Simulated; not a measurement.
# S_N in Li9S3N (Pm-3m), charge +1

One charge state (+1) of a antisite in Li9S3N (Pm-3m), run in a cell of 104 host atoms with 1 N taken out and 1 S put in.

Calculated with an electronic-structure code; plane-wave PAW DFT, PBEsol and LDA; relaxation and single points of a defect supercell at fixed charge in a uniform background.

Most raw output is cut from this account.

## 1. Set-up

The cell holds 104 atoms: 72 Li, 25 S and 7 N. Its edges and angles: a = 10.909 Å, b = 10.909 Å, c = 10.909 Å, α = 90.0°, β = 90.0°, γ = 90.0°. It derives from Li9S3N (space group Pm-3m). Nearest the centre at fractional (0.500, 0.500, 0.500): S104 at 0.00 Å, Li3 at 2.05 Å, Li27 at 2.05 Å, Li19 at 2.05 Å, Li60 at 2.05 Å, Li93 at 2.05 Å, Li69 at 2.05 Å, Li44 at 2.05 Å. The cell carries charge +1.

The host's dielectric constants go in as inputs: 4.54 for the electrons alone, 11.18 with the ions, from a response run on this crystal (DFPT, PBEsol) at that run's own cell.

The cell's shortest repeat is 10.9 Å.

## 2. Geometry, PBEsol

Random displacements of about 0.05 Å break the site symmetry at the start, so that the relaxation can reach a distorted minimum if there is one. Forces are taken at one point at (¼, ¼, ¼). The cell holds 1 electron fewer than the neutral one, with a uniform background that keeps it neutral on the whole.

Input file qp1.relax/input.yaml:

```yaml
crystal:
  lattice:
    - [10.90945604, 0.0, 0.0]
    - [0.0, 10.90945604, 0.0]
    - [0.0, 0.0, 10.90945604]
  atoms:
    - { symbol: Li, position: [0.39151863, 0.10848137, 0.39151863] }
    - { symbol: Li, position: [0.10848137, 0.10848137, 0.10848137] }
    - { symbol: Li, position: [0.39151863, 0.39151863, 0.39151863] }
    - { symbol: Li, position: [0.10848137, 0.39151863, 0.10848137] }
    - { symbol: Li, position: [0.39151863, 0.10848137, 0.10848137] }
    - { symbol: Li, position: [0.39151863, 0.39151863, 0.10848137] }
    - { symbol: Li, position: [0.25, 0.25, 0.25] }
    - { symbol: Li, position: [0.10848137, 0.39151863, 0.39151863] }
    - { symbol: Li, position: [0.10848137, 0.10848137, 0.39151863] }
    - { symbol: S, position: [0.25, 0.25, 0.0] }
    - { symbol: S, position: [0.0, 0.25, 0.25] }
    - { symbol: S, position: [0.25, 0.0, 0.25] }
    - { symbol: "N", position: [0.0, 0.0, 0.0] }
    - { symbol: Li, position: [0.39151863, 0.10848137, 0.89151863] }
    - { symbol: Li, position: [0.10848137, 0.10848137, 0.60848137] }
    - { symbol: Li, position: [0.39151863, 0.39151863, 0.89151863] }
    - { symbol: Li, position: [0.10848137, 0.39151863, 0.60848137] }
    - { symbol: Li, position: [0.39151863, 0.10848137, 0.60848137] }
    - { symbol: Li, position: [0.39151863, 0.39151863, 0.60848137] }
    - { symbol: Li, position: [0.25, 0.25, 0.75] }
    - { symbol: Li, position: [0.10848137, 0.39151863, 0.89151863] }
    - { symbol: Li, position: [0.10848137, 0.10848137, 0.89151863] }
    - { symbol: S, position: [0.25, 0.25, 0.5] }
    - { symbol: S, position: [0.0, 0.25, 0.75] }
    - { symbol: S, position: [0.25, 0.0, 0.75] }
    - { symbol: "N", position: [0.0, 0.0, 0.5] }
    - { symbol: Li, position: [0.39151863, 0.60848137, 0.39151863] }
    - { symbol: Li, position: [0.10848137, 0.60848137, 0.10848137] }
    - { symbol: Li, position: [0.39151863, 0.89151863, 0.39151863] }
    - { symbol: Li, position: [0.10848137, 0.89151863, 0.10848137] }
    - { symbol: Li, position: [0.39151863, 0.60848137, 0.10848137] }
    - { symbol: Li, position: [0.39151863, 0.89151863, 0.10848137] }
    - { symbol: Li, position: [0.25, 0.75, 0.25] }
    - { symbol: Li, position: [0.10848137, 0.89151863, 0.39151863] }
    - { symbol: Li, position: [0.10848137, 0.60848137, 0.39151863] }
    - { symbol: S, position: [0.25, 0.75, 0.0] }
    - { symbol: S, position: [0.0, 0.75, 0.25] }
    - { symbol: S, position: [0.25, 0.5, 0.25] }
    - { symbol: "N", position: [0.0, 0.5, 0.0] }
    - { symbol: Li, position: [0.39151863, 0.60848137, 0.89151863] }
    - { symbol: Li, position: [0.10848137, 0.60848137, 0.60848137] }
    - { symbol: Li, position: [0.39151863, 0.89151863, 0.89151863] }
    - { symbol: Li, position: [0.10848137, 0.89151863, 0.60848137] }
    - { symbol: Li, position: [0.39151863, 0.60848137, 0.60848137] }
    - { symbol: Li, position: [0.39151863, 0.89151863, 0.60848137] }
    - { symbol: Li, position: [0.25, 0.75, 0.75] }
    - { symbol: Li, position: [0.10848137, 0.89151863, 0.89151863] }
    - { symbol: Li, position: [0.10848137, 0.60848137, 0.89151863] }
    - { symbol: S, position: [0.25, 0.75, 0.5] }
    - { symbol: S, position: [0.0, 0.75, 0.75] }
    - { symbol: S, position: [0.25, 0.5, 0.75] }
    - { symbol: "N", position: [0.0, 0.5, 0.5] }
    - { symbol: Li, position: [0.89151863, 0.10848137, 0.39151863] }
    - { symbol: Li, position: [0.60848137, 0.10848137, 0.10848137] }
    - { symbol: Li, position: [0.89151863, 0.39151863, 0.39151863] }
    - { symbol: Li, position: [0.60848137, 0.39151863, 0.10848137] }
    - { symbol: Li, position: [0.89151863, 0.10848137, 0.10848137] }
    - { symbol: Li, position: [0.89151863, 0.39151863, 0.10848137] }
    - { symbol: Li, position: [0.75, 0.25, 0.25] }
    - { symbol: Li, position: [0.60848137, 0.39151863, 0.39151863] }
    - { symbol: Li, position: [0.60848137, 0.10848137, 0.39151863] }
    - { symbol: S, position: [0.75, 0.25, 0.0] }
    - { symbol: S, position: [0.5, 0.25, 0.25] }
    - { symbol: S, position: [0.75, 0.0, 0.25] }
    - { symbol: "N", position: [0.5, 0.0, 0.0] }
    - { symbol: Li, position: [0.89151863, 0.10848137, 0.89151863] }
    - { symbol: Li, position: [0.60848137, 0.10848137, 0.60848137] }
    - { symbol: Li, position: [0.89151863, 0.39151863, 0.89151863] }
    - { symbol: Li, position: [0.60848137, 0.39151863, 0.60848137] }
    - { symbol: Li, position: [0.89151863, 0.10848137, 0.60848137] }
    - { symbol: Li, position: [0.89151863, 0.39151863, 0.60848137] }
    - { symbol: Li, position: [0.75, 0.25, 0.75] }
    - { symbol: Li, position: [0.60848137, 0.39151863, 0.89151863] }
    - { symbol: Li, position: [0.60848137, 0.10848137, 0.89151863] }
    - { symbol: S, position: [0.75, 0.25, 0.5] }
    - { symbol: S, position: [0.5, 0.25, 0.75] }
    - { symbol: S, position: [0.75, 0.0, 0.75] }
    - { symbol: "N", position: [0.5, 0.0, 0.5] }
    - { symbol: Li, position: [0.89151863, 0.60848137, 0.39151863] }
    - { symbol: Li, position: [0.60848137, 0.60848137, 0.10848137] }
    - { symbol: Li, position: [0.89151863, 0.89151863, 0.39151863] }
    - { symbol: Li, position: [0.60848137, 0.89151863, 0.10848137] }
    - { symbol: Li, position: [0.89151863, 0.60848137, 0.10848137] }
    - { symbol: Li, position: [0.89151863, 0.89151863, 0.10848137] }
    - { symbol: Li, position: [0.75, 0.75, 0.25] }
    - { symbol: Li, position: [0.60848137, 0.89151863, 0.39151863] }
    - { symbol: Li, position: [0.60848137, 0.60848137, 0.39151863] }
    - { symbol: S, position: [0.75, 0.75, 0.0] }
    - { symbol: S, position: [0.5, 0.75, 0.25] }
    - { symbol: S, position: [0.75, 0.5, 0.25] }
    - { symbol: "N", position: [0.5, 0.5, 0.0] }
    - { symbol: Li, position: [0.89151863, 0.60848137, 0.89151863] }
    - { symbol: Li, position: [0.60848137, 0.60848137, 0.60848137] }
    - { symbol: Li, position: [0.89151863, 0.89151863, 0.89151863] }
    - { symbol: Li, position: [0.60848137, 0.89151863, 0.60848137] }
    - { symbol: Li, position: [0.89151863, 0.60848137, 0.60848137] }
    - { symbol: Li, position: [0.89151863, 0.89151863, 0.60848137] }
    - { symbol: Li, position: [0.75, 0.75, 0.75] }
    - { symbol: Li, position: [0.60848137, 0.89151863, 0.89151863] }
    - { symbol: Li, position: [0.60848137, 0.60848137, 0.89151863] }
    - { symbol: S, position: [0.75, 0.75, 0.5] }
    - { symbol: S, position: [0.5, 0.75, 0.75] }
    - { symbol: S, position: [0.75, 0.5, 0.75] }
    - { symbol: S, position: [0.5, 0.5, 0.5] }
  host:
    repeats: [2, 2, 2]
    atoms:
      - { symbol: Li, position: [0.78303726, 0.21696274, 0.78303726] }
      - { symbol: Li, position: [0.21696274, 0.21696274, 0.21696274] }
      # ... 11 more atoms of the perfect host
total_charge: 1
basis:
  ecutwfc: 420
  xc_grid: 2
hamiltonian:
  xc: pbesol
kpoints:
  mp_grid: { grid: [1, 1, 1], shift: [0.25, 0.25, 0.25] }
scf:
  occupations: { method: fixed }
  max_iter: 60
output:
  forces: true
  charged_corrections:
    epsilon: 4.54
    static_epsilon: 11.18
    defect_position: [0.5, 0.5, 0.5]
relax:
  f_tol: 0.02
  max_steps: 80
  random_displacement: { amplitude: 0.05, seed: 7851 }
checkpoint:
  write: "../qp1.relax.run"
  compress: false
  write_wavefunctions: true
  write_every: 100000
```

Started as:

```bash
> dft run input.yaml --threads 4 --pin off --max-ram 7536MiB --backend cpu --events-out ev --progress --plain --runs-dir out
```

Elapsed: 1.8 min, on 4 threads of Arm Neoverse V1, shared host; peak memory 2.2 GiB; 6.9 min of CPU time.

The steps of the relaxation:

| step | energy less that of the first step (eV) | largest force component (eV/Å) |
| --- | --- | --- |
| 1 | 0.0000 | 1.8549 |
| 2 | -2.2951 | 0.8516 |
| 3 | -3.1037 | 0.0276 |
| 4 | -3.1037 | 0.0275 |
| 5 | -3.1057 | 0.0054 |

The atoms that moved most (Å, from the sites as typed, ahead of the random displacement, the mean shift of all atoms taken out):

| atom | dx | dy | dz | length |
| --- | --- | --- | --- | --- |
| Li3 | -0.160 | -0.160 | -0.160 | 0.277 |
| Li93 | 0.159 | 0.160 | 0.161 | 0.277 |
| Li44 | -0.162 | 0.159 | 0.158 | 0.276 |
| Li19 | -0.158 | -0.158 | 0.161 | 0.276 |
| Li27 | -0.158 | 0.161 | -0.159 | 0.276 |
| Li60 | 0.160 | -0.159 | -0.158 | 0.276 |
| Li69 | 0.158 | -0.161 | 0.158 | 0.275 |
| Li87 | 0.158 | 0.157 | -0.161 | 0.275 |

The largest force component ends at 0.0054 eV/Å, within the tolerance of 0.02 eV/Å. The energy fell by 3.11 eV, counted from the randomly displaced start.

Neighbours of S104 at the end:

| atom | distance (Å) |
| --- | --- |
| Li87 | 2.325 |
| Li27 | 2.325 |
| Li69 | 2.325 |
| Li60 | 2.326 |
| Li19 | 2.326 |
| Li44 | 2.326 |
| Li93 | 2.327 |
| Li3 | 2.327 |

## 3. Levels and charges at this geometry

Defect states can disperse in a cell of this size, so the energy is taken again at a 2×2×2 shifted mesh, on the relaxed structure. This run also reports how far each state near the gap is spread.

The sampling is now a 2×2×2 shifted mesh.

Input file qp1.point/input.yaml:

```yaml
crystal:
  checkpoint: "../qp1.relax.run"
  host: checkpoint
total_charge: 1
basis:
  ecutwfc: 420
  xc_grid: 2
hamiltonian:
  xc: pbesol
kpoints:
  mp_grid: { grid: [2, 2, 2], shift: [0.5, 0.5, 0.5] }
scf:
  occupations: { method: fermi_dirac, width: 0.01 }
  max_iter: 60
output:
  forces: true
  eigenvalues: true
  charged_corrections:
    epsilon: 4.54
    static_epsilon: 11.18
    defect_position: [0.5, 0.5, 0.5]
  eigenstates: { localisation: true }
  populations: true
  band_densities: [{ bands: [v1, v1] }, { bands: [c1, c1] }]
  write_density: true
  write_potential: true
  volumetric_format: npy
  elf: true
checkpoint:
  read: "../qp1.relax.run"
  write: "../qp1.point.run"
  compress: false
  write_wavefunctions: false
  write_every: 100000
```

The job ended after 3.3 min (4 threads; peak memory 5.2 GiB; 13 min of CPU time).

Under PBEsol at a 2×2×2 shifted mesh the largest force component on this structure is 0.01 eV/Å.

From eigenstates.tsv, first k-point; energies on the run's zero. The participation number counts the atoms that a state is spread over, of 104; bands count from 0.

| spin | band | energy (eV) | occupation | participation | largest share on | share |
| --- | --- | --- | --- | --- | --- | --- |
| both | 194 | 3.579 | 2.00 | 13.5 | N52 | 0.17 |
| both | 195 | 3.622 | 2.00 | 18.9 | N91 | 0.09 |
| both | 196 | 3.636 | 2.00 | 13.3 | N39 | 0.20 |
| both | 197 | 3.636 | 2.00 | 13.3 | N65 | 0.18 |
| both | 198 | 3.725 | 2.00 | 18.6 | N78 | 0.13 |
| both | 199 | 3.725 | 2.00 | 18.6 | N52 | 0.13 |
| both | 200 | 6.727 | 0.00 | 91.3 | Li19 | 0.01 |
| both | 201 | 6.727 | 0.00 | 91.3 | Li27 | 0.01 |
| both | 202 | 6.979 | 0.00 | 48.6 | Li46 | 0.04 |
| both | 203 | 7.589 | 0.00 | 98.5 | Li46 | 0.02 |
| both | 204 | 7.589 | 0.00 | 98.6 | Li20 | 0.02 |

Under PBEsol at the first k-point of a 2×2×2 shifted mesh, the highest filled state is spread over 19 of 104 atoms, and the lowest empty one, 3.00 eV above it, is spread over 91 of 104 atoms.

Löwdin populations of the atoms near the centre, and their excess over far atoms of the same element, which can also hold differences between inequivalent host sites (the log counts sites from 0):

| atom | distance from the centre (Å) | electrons | excess |
| --- | --- | --- | --- |
| S104 | 0.01 | 7.137 | 0.051 |
| Li87 | 2.32 | 2.359 | 0.000 |
| Li93 | 2.32 | 2.359 | 0.000 |
| Li44 | 2.32 | 2.359 | 0.000 |
| Li27 | 2.32 | 2.359 | 0.000 |
| Li69 | 2.33 | 2.359 | 0.000 |
| Li60 | 2.33 | 2.359 | 0.000 |
| Li19 | 2.33 | 2.359 | 0.000 |

Smooth density of the highest filled band in the ac plane at fractional y = 0.500, through the centre, with atoms of S and N within 0.45 Å of it.

Values in Å⁻³, 13 rows by 16 columns, each cell a mean:
```
0.02 0.00 0.00 0.00 0.00 0.00 0.01 0.07 0.06 0.01 0.00 0.00 0.00 0.00 0.01 0.03
0.00 0.00 0.00 0.00 0.00 0.00 0.00 0.01 0.01 0.00 0.00 0.00 0.00 0.00 0.00 0.00
0.00 0.00 0.00 0.00 0.01 0.00 0.00 0.00 0.00 0.00 0.00 0.00 0.00 0.00 0.00 0.00
0.00 0.00 0.00 0.01 0.00 0.00 0.00 0.00 0.00 0.00 0.00 0.00 0.00 0.00 0.00 0.00
0.00 0.00 0.00 0.00 0.00 0.00 0.00 0.00 0.00 0.00 0.00 0.00 0.00 0.00 0.00 0.00
0.05 0.02 0.00 0.00 0.00 0.00 0.00 0.00 0.00 0.00 0.00 0.00 0.00 0.00 0.01 0.02
0.11 0.03 0.00 0.00 0.00 0.00 0.00 0.00 0.00 0.00 0.00 0.00 0.00 0.00 0.02 0.10
0.02 0.00 0.00 0.00 0.00 0.00 0.00 0.00 0.00 0.00 0.00 0.00 0.00 0.00 0.01 0.02
0.00 0.00 0.00 0.00 0.00 0.00 0.00 0.00 0.00 0.00 0.00 0.00 0.00 0.00 0.00 0.00
0.00 0.00 0.00 0.00 0.00 0.00 0.00 0.00 0.00 0.00 0.00 0.00 0.00 0.00 0.00 0.00
0.00 0.00 0.00 0.00 0.00 0.00 0.00 0.00 0.00 0.00 0.00 0.00 0.00 0.00 0.00 0.00
0.01 0.00 0.00 0.00 0.00 0.00 0.00 0.01 0.02 0.01 0.00 0.00 0.00 0.00 0.00 0.00
0.04 0.01 0.00 0.00 0.00 0.00 0.01 0.05 0.11 0.02 0.00 0.00 0.00 0.00 0.00 0.02
```
Columns run along a (10.9 Å), rows up along c (10.9 Å). Atoms in or near the plane, at fractional coordinates: S at (0.25, 0.25), N at (0.00, 0.00), S at (0.25, 0.75), N at (0.00, 0.50), S at (0.75, 0.25), N at (0.50, 0.00), S at (0.75, 0.75), S at (0.50, 0.50).

Smooth density of the lowest empty band in the ac plane at fractional y = 0.500, through the centre, with atoms of S and N within 0.45 Å of it.

Values in units of 1e-3 Å⁻³, 13 rows by 16 columns, each cell a mean:
```
2.0 1.0 2.7 4.3 4.5 3.2 1.3 1.6 2.1 1.0 2.6 4.3 4.5 3.2 1.3 1.5
2.1 1.5 1.4 2.4 2.7 1.5 1.4 2.2 2.4 1.6 1.3 2.3 2.7 1.5 1.4 2.0
4.4 3.4 1.6 1.7 2.3 1.2 3.0 4.8 5.1 3.7 1.5 1.9 2.1 1.4 2.9 4.2
4.7 3.6 2.0 2.2 2.5 1.7 3.5 5.6 5.8 4.2 1.9 2.4 2.3 1.9 3.1 4.5
2.8 2.0 1.1 1.8 2.2 1.2 2.1 4.2 4.6 2.7 1.2 1.8 2.1 1.1 1.7 2.7
1.4 1.0 2.6 4.4 4.8 3.8 2.1 2.1 2.6 1.8 3.3 4.7 4.7 3.2 1.2 1.2
3.0 1.4 3.3 5.3 5.9 5.1 3.6 1.9 1.4 3.2 4.7 5.8 5.6 4.0 1.7 2.5
1.3 1.0 2.2 3.8 4.2 3.2 1.8 2.5 3.1 1.7 2.7 4.1 4.1 2.7 1.2 1.1
3.4 2.4 1.0 1.5 2.0 0.9 2.5 4.6 5.0 3.1 1.1 1.5 2.0 0.8 2.0 3.2
4.8 3.8 2.3 2.3 2.5 2.0 3.6 5.6 5.8 4.3 2.1 2.6 2.2 2.3 3.3 4.7
4.0 3.0 1.3 1.6 2.2 0.9 2.6 4.3 4.5 3.2 1.2 1.7 2.1 1.0 2.5 3.8
1.6 1.2 1.7 2.9 3.1 1.9 1.2 1.6 1.8 1.2 1.6 2.8 3.2 2.0 1.2 1.5
2.5 1.2 2.8 4.5 4.7 3.4 1.4 1.9 2.5 1.1 2.8 4.5 4.7 3.4 1.4 2.0
```
Columns run along a (10.9 Å), rows up along c (10.9 Å). Atoms in or near the plane, at fractional coordinates: S at (0.25, 0.25), N at (0.00, 0.00), S at (0.25, 0.75), N at (0.00, 0.50), S at (0.75, 0.25), N at (0.50, 0.00), S at (0.75, 0.75), S at (0.50, 0.50).

ELF in the ac plane at fractional y = 0.500, through the centre, with atoms of S and N within 0.45 Å of it. It is the smooth field of the valence electrons, not physical close to the nuclei.

Ten even steps from '0' (0.02) to '9' (0.86), each cell a mean:
```
6897510000147986798631000036897
9974201111024799986310111013689
7641025665211467752013566410257
3211489999741124310258999962013
0013899889973000001589978996200
0015897118985100002799504997300
0014898459984000002699746997200
1102699999862001101379999984101
5420257887521356642136888731135
8852012332114899986211333201478
8986310000148998899620000025799
3798520000169961289840000137895
5897520000158974599730000036897
9975200110037999998510011013689
7641024664212688874113565410257
4211379999731133321258999862013
0003799889973000001589989995100
0015897118985100002799514997300
0014898449984100002699636997200
1102699999962011101489999984101
5420268888520145531137888741135
8852012332112588874101343211378
8986310000136898997520000014799
2798520000258983598741000137895
```
Columns run along a (10.9 Å), rows up along c (10.9 Å). Atoms in or near the plane, at fractional coordinates: S at (0.25, 0.25), N at (0.00, 0.00), S at (0.25, 0.75), N at (0.00, 0.50), S at (0.75, 0.25), N at (0.50, 0.00), S at (0.75, 0.75), S at (0.50, 0.50).

(Continued in part 2 of 2.)

[Logs are printed without paths, hosts, clocks, repeated set-up lines and the standing remarks that a program may print on its own settings, such as how far it seeks lower states.]

[Hosts, paths, dates, database ids (printed as entryN), source tags and the programs' standing remarks are cut or masked in the printed files.]

[A defect's name tells the site on which it was built; relaxed atoms can leave that site.]

[For some hosts the program warned that the k-mesh of the response run may be too coarse for force constants and the static dielectric constant; such warnings are not shown here.]
